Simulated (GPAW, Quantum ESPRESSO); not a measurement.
## O K-edge XANES of LiMnO2 (C2/m)

What does one-electron theory with a core hole give for the O K edge of LiMnO2 (C2/m)?

Calculated with GPAW 26.7.0; X-ray absorption from dipole matrix elements to empty bands, plane-wave PAW LDA+U.

Report form: the programs' logs are mostly left out.

## 1. The structure

The structure is monoclinic, space group C2/m (No. 12). The conventional cell has a = 5.441 Å, b = 2.810 Å, c = 5.358 Å, α = 90.00°, β = 116.23°, γ = 90.00°. Nearest to Mn lie 6 O at 1.92 to 2.33 Å. O has 3 Mn at 1.92 to 2.33 Å and 3 Li at 2.09 to 2.26 Å nearest. Li has 6 O at 2.09 to 2.26 Å nearest. Farther neighbours and most contacts between anions are not listed.

As a file:

```cif
data_structure
_symmetry_space_group_name_H-M 'P 1'
_symmetry_Int_Tables_number 1
_cell_length_a 5.4407
_cell_length_b 5.0198
_cell_length_c 5.0198
_cell_angle_alpha 32.506
_cell_angle_beta 85.971
_cell_angle_gamma 85.971
_cell_volume 73.48
loop_
_atom_site_label
_atom_site_type_symbol
_atom_site_fract_x
_atom_site_fract_y
_atom_site_fract_z
_atom_site_occupancy
Mn1 Mn 0.00000 0.00000 0.00000 1
Mn2 Mn 0.50000 0.50000 0.50000 1
O3 O 0.89051 0.38312 0.38312 1
O4 O 0.39051 0.88312 0.88312 1
O5 O 0.60949 0.11688 0.11688 1
O6 O 0.10949 0.61688 0.61688 1
Li7 Li 0.25000 0.25000 0.25000 1
Li8 Li 0.75000 0.75000 0.75000 1
```

## 2. The field without a hole

A plain self-consistent run shows whether there is a gap and which moments survive; both decide the set-up of the core-hole run.

The input, scf.py:

```python
import numpy as np
from ase import Atoms
from ase.parallel import parprint, paropen
from gpaw import GPAW, PW, FermiDirac, Mixer, MixerDif, setup_paths
from gpaw.test import gen
setup_paths.insert(0, '.')
gen('O', name='nch1s', xcname='LDA', corehole=(1, 0, 0), write_xml=True)
from gpaw.mpi import world
world.barrier()

atoms = Atoms('Mn2O4Li2',
    cell=[[5.4407413, 0, 0],
     [0.35268205, 1.40493724, 4.80625565],
     [0.35268205, -1.40493724, 4.80625565]],
    scaled_positions=[[0, 0, 0],
     [0.5, 0.5, 0.5],
     [0.89051023, 0.38311731, 0.38311731],
     [0.39051023, 0.88311731, 0.88311731],
     [0.60948977, 0.11688269, 0.11688269],
     [0.10948977, 0.61688269, 0.61688269],
     [0.25, 0.25, 0.25],
     [0.75, 0.75, 0.75]],
    magmoms=[4.0, -4.0, 0.0, 0.0, 0.0, 0.0, 0.0, 0.0],
    pbc=True)
atoms.calc = calc = GPAW(legacy_gpaw=True, mode=PW(500, force_complex_dtype=True), xc='LDA', setups={'Mn': ':d,4', 2: 'nch1s'},
    kpts={'size': (5, 9, 9), 'gamma': True}, occupations=FermiDirac(0.05),
    charge=0, mixer=MixerDif(0.05, 8, 50), maxiter=150,
    convergence={'density': 0.0001, 'eigenstates': 1e-6}, txt='scf.txt')
energy = atoms.get_potential_energy() + calc.get_reference_energy()
ef = calc.get_fermi_level()
out = dict(energy=energy, fermi=ef, forces=atoms.get_forces().tolist(), magmoms=atoms.get_magnetic_moments().tolist())
parprint(f'all-electron energy {energy:.4f} eV, Fermi level {ef:.4f} eV')
ev = np.array([[calc.get_eigenvalues(k, s) for k in range(len(calc.get_ibz_k_points()))] for s in range(calc.get_number_of_spins())])
out['homo'], out['lumo'], out['counts'] = ev[ev < ef].max(), ev[ev > ef].min(), sorted(set((ev < ef).sum((0, 2)).tolist()))
out['filled'] = (ev[:, 0] < ef).sum(1).tolist()
import json
with paropen('out.json', 'w') as f:
    json.dump(out, f)
```

Run with:

```console
$ OMP_NUM_THREADS=1 mpirun -n 4 gpaw python scf.py
```

Wall time 2.6 min (4 MPI ranks of Arm Neoverse V1, shared host); peak memory 0.4 GiB.

The mesh shows a gap of 2.13 eV, so the hole is first treated in a charged cell, without the excited electron.

Site moments (μB): 3.71, -3.71, -0.03, 0.03, 0.03, -0.03, 0.00, 0.00.

## 3. Spectrum without a core hole, O atom 3

This cheap baseline ignores the attraction of the hole: it shows the absorber's empty states as they are in the ground state. The data set with a hole of occupation 0 only carries the core orbital.

The absorber has 2 Mn at 1.92 Å, 2 Li at 2.09 Å, 1 Li at 2.26 Å and 1 Mn at 2.33 Å (distorted octahedral, site symmetry m).

The input, xas.py:

```python
import numpy as np
from ase import Atoms
from ase.parallel import parprint, paropen
from gpaw import GPAW, PW, FermiDirac, Mixer, MixerDif, setup_paths
from gpaw.test import gen
setup_paths.insert(0, '.')
gen('O', name='nch1s', xcname='LDA', corehole=(1, 0, 0), write_xml=True)
from gpaw.mpi import world
world.barrier()

atoms = Atoms('Mn2O4Li2',
    cell=[[5.4407413, 0, 0],
     [0.35268205, 1.40493724, 4.80625565],
     [0.35268205, -1.40493724, 4.80625565]],
    scaled_positions=[[0, 0, 0],
     [0.5, 0.5, 0.5],
     [0.89051023, 0.38311731, 0.38311731],
     [0.39051023, 0.88311731, 0.88311731],
     [0.60948977, 0.11688269, 0.11688269],
     [0.10948977, 0.61688269, 0.61688269],
     [0.25, 0.25, 0.25],
     [0.75, 0.75, 0.75]],
    magmoms=[4.0, -4.0, 0.0, 0.0, 0.0, 0.0, 0.0, 0.0],
    pbc=True)
atoms.calc = calc = GPAW(legacy_gpaw=True, mode=PW(500, force_complex_dtype=True), xc='LDA', setups={'Mn': ':d,4', 2: 'nch1s'},
    kpts={'size': (5, 9, 9), 'gamma': True}, occupations=FermiDirac(0.02),
    charge=0, mixer=MixerDif(0.05, 8, 50), maxiter=150,
    convergence={'density': 0.0001, 'eigenstates': 1e-6}, txt='scf.txt')
energy = atoms.get_potential_energy() + calc.get_reference_energy()
ef = calc.get_fermi_level()
out = dict(energy=energy, fermi=ef, forces=atoms.get_forces().tolist(), magmoms=atoms.get_magnetic_moments().tolist())
parprint(f'all-electron energy {energy:.4f} eV, Fermi level {ef:.4f} eV')
ev = np.array([[calc.get_eigenvalues(k, s) for k in range(len(calc.get_ibz_k_points()))] for s in range(calc.get_number_of_spins())])
out['homo'], out['lumo'], out['counts'] = ev[ev < ef].max(), ev[ev > ef].min(), sorted(set((ev < ef).sum((0, 2)).tolist()))
out['filled'] = (ev[:, 0] < ef).sum(1).tolist()

from ase.units import Ha
from gpaw.xas import dipole_matrix_elements
nb = int(calc.get_number_of_electrons() / 2) + 57
top, nb = nb, nb + 8 + nb // 12
nscf = calc.fixed_density(kpts={'size': (3, 6, 6), 'gamma': True}, nbands=nb,
    convergence={'bands': top, 'eigenstates': 5e-3}, maxiter=60, txt='nscf.txt')
cell = atoms.cell.array
ops = [cell.T @ U.T @ np.linalg.inv(cell.T) for U in nscf.wfs.kd.symmetry.op_scc]
filled = [28, 28]  # bands filled in the ground state, by spin
E = np.arange(-25, 34, 0.1)
fwhm = np.interp(E, [4, 25], [0.9, 3.5])
Y, X, zero, highest = 0, 0, 1e9, 1e9
for spin in range(nscf.get_number_of_spins()):
    wfs = nscf.wfs
    mine = wfs.bd.get_slice()  # this rank's bands
    A = dipole_matrix_elements(wfs.setups[2])
    eps = np.zeros((wfs.kd.nibzkpts, nb))
    d = np.zeros((3, A.shape[1], wfs.kd.nibzkpts, nb), complex)
    for kpt in wfs.kpt_u:
        if kpt.s == spin and 2 in kpt.P_ani:
            eps[kpt.k, mine] = kpt.eps_n * Ha
            d[:, :, kpt.k, mine] = (kpt.weight * wfs.nspins / 2) ** 0.5 * np.inner(A, kpt.P_ani[2])
    world.sum(eps)
    world.sum(d)
    T = np.einsum('amkn,bmkn->abkn', d, d.conj()).real
    T = sum(np.einsum('ai,ijkn,bj->abkn', R, T, R) for R in ops) / len(ops)
    empty = np.ones_like(eps, bool) & (np.arange(nb) >= filled[spin])
    zero, highest = min(zero, eps[empty].min()), min(highest, eps[:, top - 1].min())
    lines = [(eps, T, empty)] if spin == 0 else lines + [(eps, T, empty)]
for eps, T, empty in lines:
    f = np.einsum('aakn->akn', T).reshape(3, -1)
    x = eps.ravel() - zero
    w = np.interp(x, E, fwhm) / 2.35482
    g = np.exp(-0.5 * ((E[:, None] - x) / w) ** 2) / (w * (2 * np.pi) ** 0.5)
    Y = Y + (f * empty.ravel()) @ g.T
    X = X + (f * ~empty.ravel()) @ g.T
out.update(E=E.round(2).tolist(), xas=Y.tolist(), xes=X.tolist(), zero=zero, valid=highest - zero, nk=len(eps), nb=nb)
for i in range(0, len(E), 10):
    parprint(f'{E[i]:7.2f}', *(f'{v:10.3e}' for v in Y[:, i]))
import json
with paropen('out.json', 'w') as f:
    json.dump(out, f)
```

Run with:

```console
$ OMP_NUM_THREADS=1 mpirun -n 4 gpaw python xas.py
```

Wall time 3.6 min (4 MPI ranks); peak memory 0.56 GiB; 14 min of CPU time.

The O K spectrum, O atom 3, no core hole (energy from the lowest empty level; intensity scaled to a mean of 1 over the first 20 eV; polarised curves are means over the symmetry-equivalent atoms):

| E (eV) | isotropic | ε ∥ x | ε ∥ y | ε ∥ z |
| --- | --- | --- | --- | --- |
| -2.00 | 0.00 | 0.00 | 0.00 | 0.00 |
| -1.25 | 0.00 | 0.00 | 0.00 | 0.00 |
| -0.50 | 0.27 | 0.14 | 0.34 | 0.32 |
| 0.25 | 1.33 | 0.59 | 1.89 | 1.50 |
| 1.00 | 0.65 | 0.34 | 1.00 | 0.61 |
| 1.75 | 1.12 | 1.58 | 0.66 | 1.12 |
| 2.50 | 1.39 | 1.94 | 1.09 | 1.16 |
| 3.25 | 0.84 | 0.54 | 1.22 | 0.75 |
| 4.00 | 0.10 | 0.10 | 0.12 | 0.10 |
| 4.75 | 0.26 | 0.31 | 0.24 | 0.24 |
| 5.50 | 0.59 | 0.68 | 0.55 | 0.56 |
| 6.25 | 0.98 | 1.20 | 0.83 | 0.92 |
| 7.00 | 1.17 | 1.42 | 0.90 | 1.18 |
| 7.75 | 1.34 | 1.83 | 0.91 | 1.27 |
| 8.50 | 1.49 | 2.16 | 0.99 | 1.33 |
| 9.25 | 1.73 | 1.99 | 1.50 | 1.71 |
| 10.00 | 2.23 | 1.98 | 2.43 | 2.29 |
| 10.75 | 2.35 | 1.92 | 2.93 | 2.20 |
| 11.50 | 1.90 | 1.54 | 2.52 | 1.65 |
| 12.25 | 1.38 | 1.06 | 1.82 | 1.26 |
| 13.00 | 1.03 | 0.74 | 1.22 | 1.15 |
| 13.75 | 0.85 | 0.59 | 0.77 | 1.19 |
| 14.50 | 0.75 | 0.54 | 0.60 | 1.10 |
| 15.25 | 0.61 | 0.49 | 0.53 | 0.81 |
| 16.00 | 0.51 | 0.43 | 0.52 | 0.57 |
| 16.75 | 0.50 | 0.38 | 0.63 | 0.48 |
| 17.50 | 0.53 | 0.36 | 0.75 | 0.47 |
| 18.25 | 0.50 | 0.33 | 0.73 | 0.46 |
| 19.00 | 0.43 | 0.29 | 0.58 | 0.41 |
| 19.75 | 0.36 | 0.28 | 0.44 | 0.36 |
| 20.50 | 0.34 | 0.30 | 0.39 | 0.33 |
| 21.25 | 0.37 | 0.35 | 0.41 | 0.34 |
| 22.00 | 0.41 | 0.41 | 0.43 | 0.38 |
| 22.75 | 0.44 | 0.47 | 0.42 | 0.41 |
| 23.50 | 0.45 | 0.52 | 0.40 | 0.44 |
| 24.25 | 0.46 | 0.57 | 0.38 | 0.44 |
| 25.00 | 0.48 | 0.62 | 0.36 | 0.46 |
| 25.75 | 0.53 | 0.72 | 0.35 | 0.51 |
| 26.50 | 0.62 | 0.86 | 0.37 | 0.63 |
| 27.25 | 0.75 | 1.02 | 0.43 | 0.81 |
| 28.00 | 0.90 | 1.16 | 0.55 | 0.99 |
| 28.75 | 1.02 | 1.24 | 0.71 | 1.11 |
| 29.50 | 1.08 | 1.23 | 0.90 | 1.12 |
| 30.25 | 1.08 | 1.17 | 1.05 | 1.03 |
| 31.00 | 1.03 | 1.08 | 1.14 | 0.89 |
| 31.75 | 0.95 | 0.97 | 1.12 | 0.75 |

Main maxima below 24 eV (height): 0.3 eV (1.33), 2.3 eV (1.41) and 10.5 eV (2.39). A K edge sees empty p states; the first features are O p mixed into the empty d states of the Mn neighbours, and the broad ones above probably into the cations' higher empty bands.

The same matrix elements for filled bands give the O K emission of O atom 3 (ground-state approximation; energy from the lowest empty level, largest value 1):

| E (eV) | emission |
| --- | --- |
| -24.00 | 0.00 |
| -23.25 | 0.00 |
| -22.50 | 0.00 |
| -21.75 | 0.00 |
| -21.00 | 0.00 |
| -20.25 | 0.00 |
| -19.50 | 0.00 |
| -18.75 | 0.00 |
| -18.00 | 0.00 |
| -17.25 | 0.00 |
| -16.50 | 0.00 |
| -15.75 | 0.00 |
| -15.00 | 0.00 |
| -14.25 | 0.00 |
| -13.50 | 0.00 |
| -12.75 | 0.00 |
| -12.00 | 0.00 |
| -11.25 | 0.00 |
| -10.50 | 0.00 |
| -9.75 | 0.00 |
| -9.00 | 0.06 |
| -8.25 | 0.20 |
| -7.50 | 0.39 |
| -6.75 | 0.63 |
| -6.00 | 0.67 |
| -5.25 | 0.67 |
| -4.50 | 0.93 |
| -3.75 | 0.90 |
| -3.00 | 0.50 |
| -2.25 | 0.22 |
| -1.50 | 0.01 |
| -0.75 | 0.00 |
| 0.00 | 0.00 |
| 0.75 | 0.00 |
| 1.50 | 0.00 |
| 2.25 | 0.00 |
| 3.00 | 0.00 |

Emission maxima: -4.2 eV (1.00).

## 4. Supercell without a hole, the energy reference

The photon energy needs a difference of total energies, so the cell and mesh of the coming hole run are first run without a hole.

The input, scf.py:

```python
import numpy as np
from ase import Atoms
from ase.parallel import parprint, paropen
from gpaw import GPAW, PW, FermiDirac, Mixer, MixerDif, setup_paths
from gpaw.test import gen
setup_paths.insert(0, '.')
gen('O', name='nch1s', xcname='LDA', corehole=(1, 0, 0), write_xml=True)
from gpaw.mpi import world
world.barrier()

atoms = Atoms('Mn8O16Li8',
    cell=[[-0.35268205, 4.21481173, -4.80625565],
     [5.08805926, -1.40493724, -4.80625565],
     [-5.79342335, -1.40493724, -4.80625565]],
    scaled_positions=[[0, 0, 0],
     [0, 0.5, 0.5],
     [0.5, 0.25, 0.25],
     [0.5, 0.75, 0.75],
     [0.75, 0.875, 0.375],
     [0.75, 0.375, 0.875],
     [0.25, 0.125, 0.625],
     [0.25, 0.625, 0.125],
     [0.80844134, 0.15791713, 0.2674069],
     [0.80844134, 0.65791713, 0.7674069],
     [0.30844134, 0.40791713, 0.5174069],
     [0.30844134, 0.90791713, 0.0174069],
     [0.55844134, 0.53291713, 0.1424069],
     [0.55844134, 0.03291713, 0.6424069],
     [0.05844134, 0.78291713, 0.3924069],
     [0.05844134, 0.28291713, 0.8924069],
     [0.94155866, 0.21708287, 0.6075931],
     [0.94155866, 0.71708287, 0.1075931],
     [0.44155866, 0.46708287, 0.8575931],
     [0.44155866, 0.96708287, 0.3575931],
     [0.69155866, 0.59208287, 0.4825931],
     [0.69155866, 0.09208287, 0.9825931],
     [0.19155865, 0.84208287, 0.7325931],
     [0.19155865, 0.34208287, 0.2325931],
     [0.875, 0.9375, 0.6875],
     [0.875, 0.4375, 0.1875],
     [0.375, 0.1875, 0.9375],
     [0.375, 0.6875, 0.4375],
     [0.625, 0.8125, 0.0625],
     [0.625, 0.3125, 0.5625],
     [0.125, 0.0625, 0.3125],
     [0.125, 0.5625, 0.8125]],
    magmoms=[4.0, 4.0, 4.0, 4.0, -4.0, -4.0, -4.0, -4.0, 0.0, 0.0, 0.0, 0.0, 0.0, 0.0, 0.0, 0.0, 0.0, 0.0, 0.0, 0.0, 0.0, 0.0, 0.0, 0.0, 0.0, 0.0, 0.0, 0.0, 0.0, 0.0, 0.0, 0.0],
    pbc=True)
atoms.calc = calc = GPAW(legacy_gpaw=True, mode=PW(500, force_complex_dtype=True), xc='LDA', setups={'Mn': ':d,4', 8: 'nch1s'},
    kpts={'size': (3, 2, 2), 'gamma': True}, occupations=FermiDirac(0.02),
    charge=0, mixer=MixerDif(0.05, 8, 50), maxiter=150,
    convergence={'density': 0.0001, 'eigenstates': 1e-6}, txt='scf.txt')
energy = atoms.get_potential_energy() + calc.get_reference_energy()
ef = calc.get_fermi_level()
out = dict(energy=energy, fermi=ef, forces=atoms.get_forces().tolist(), magmoms=atoms.get_magnetic_moments().tolist())
parprint(f'all-electron energy {energy:.4f} eV, Fermi level {ef:.4f} eV')
ev = np.array([[calc.get_eigenvalues(k, s) for k in range(len(calc.get_ibz_k_points()))] for s in range(calc.get_number_of_spins())])
out['homo'], out['lumo'], out['counts'] = ev[ev < ef].max(), ev[ev > ef].min(), sorted(set((ev < ef).sum((0, 2)).tolist()))
out['filled'] = (ev[:, 0] < ef).sum(1).tolist()
import json
with paropen('out.json', 'w') as f:
    json.dump(out, f)
```

Run with:

```console
$ OMP_NUM_THREADS=1 mpirun -n 4 gpaw python scf.py
```

Wall time 3.7 min (4 MPI ranks); peak memory 0.76 GiB.

Reference energy: -285924.893 eV with the cores included.

(Continued in part 2 of 2.)

[Logs are printed without paths, hosts, clocks, repeated set-up lines and the standing remarks that a program may print on its own settings, such as how far it seeks lower states.]

[Hosts, paths, dates, database ids (printed as entryN), source tags and the programs' standing remarks are cut or masked in the printed files.]

[Lists of maxima count a maximum above −3 eV only where it reaches 4 % of the highest in the window and stands out from its surroundings by 2 % of it (1.5 % where it reaches 55 %); shoulders and weaker maxima are passed over, and of the rest the first, up to two pre-edge ones and the few strongest are named.]

[This study's Quantum ESPRESSO runs used version 7.5.]
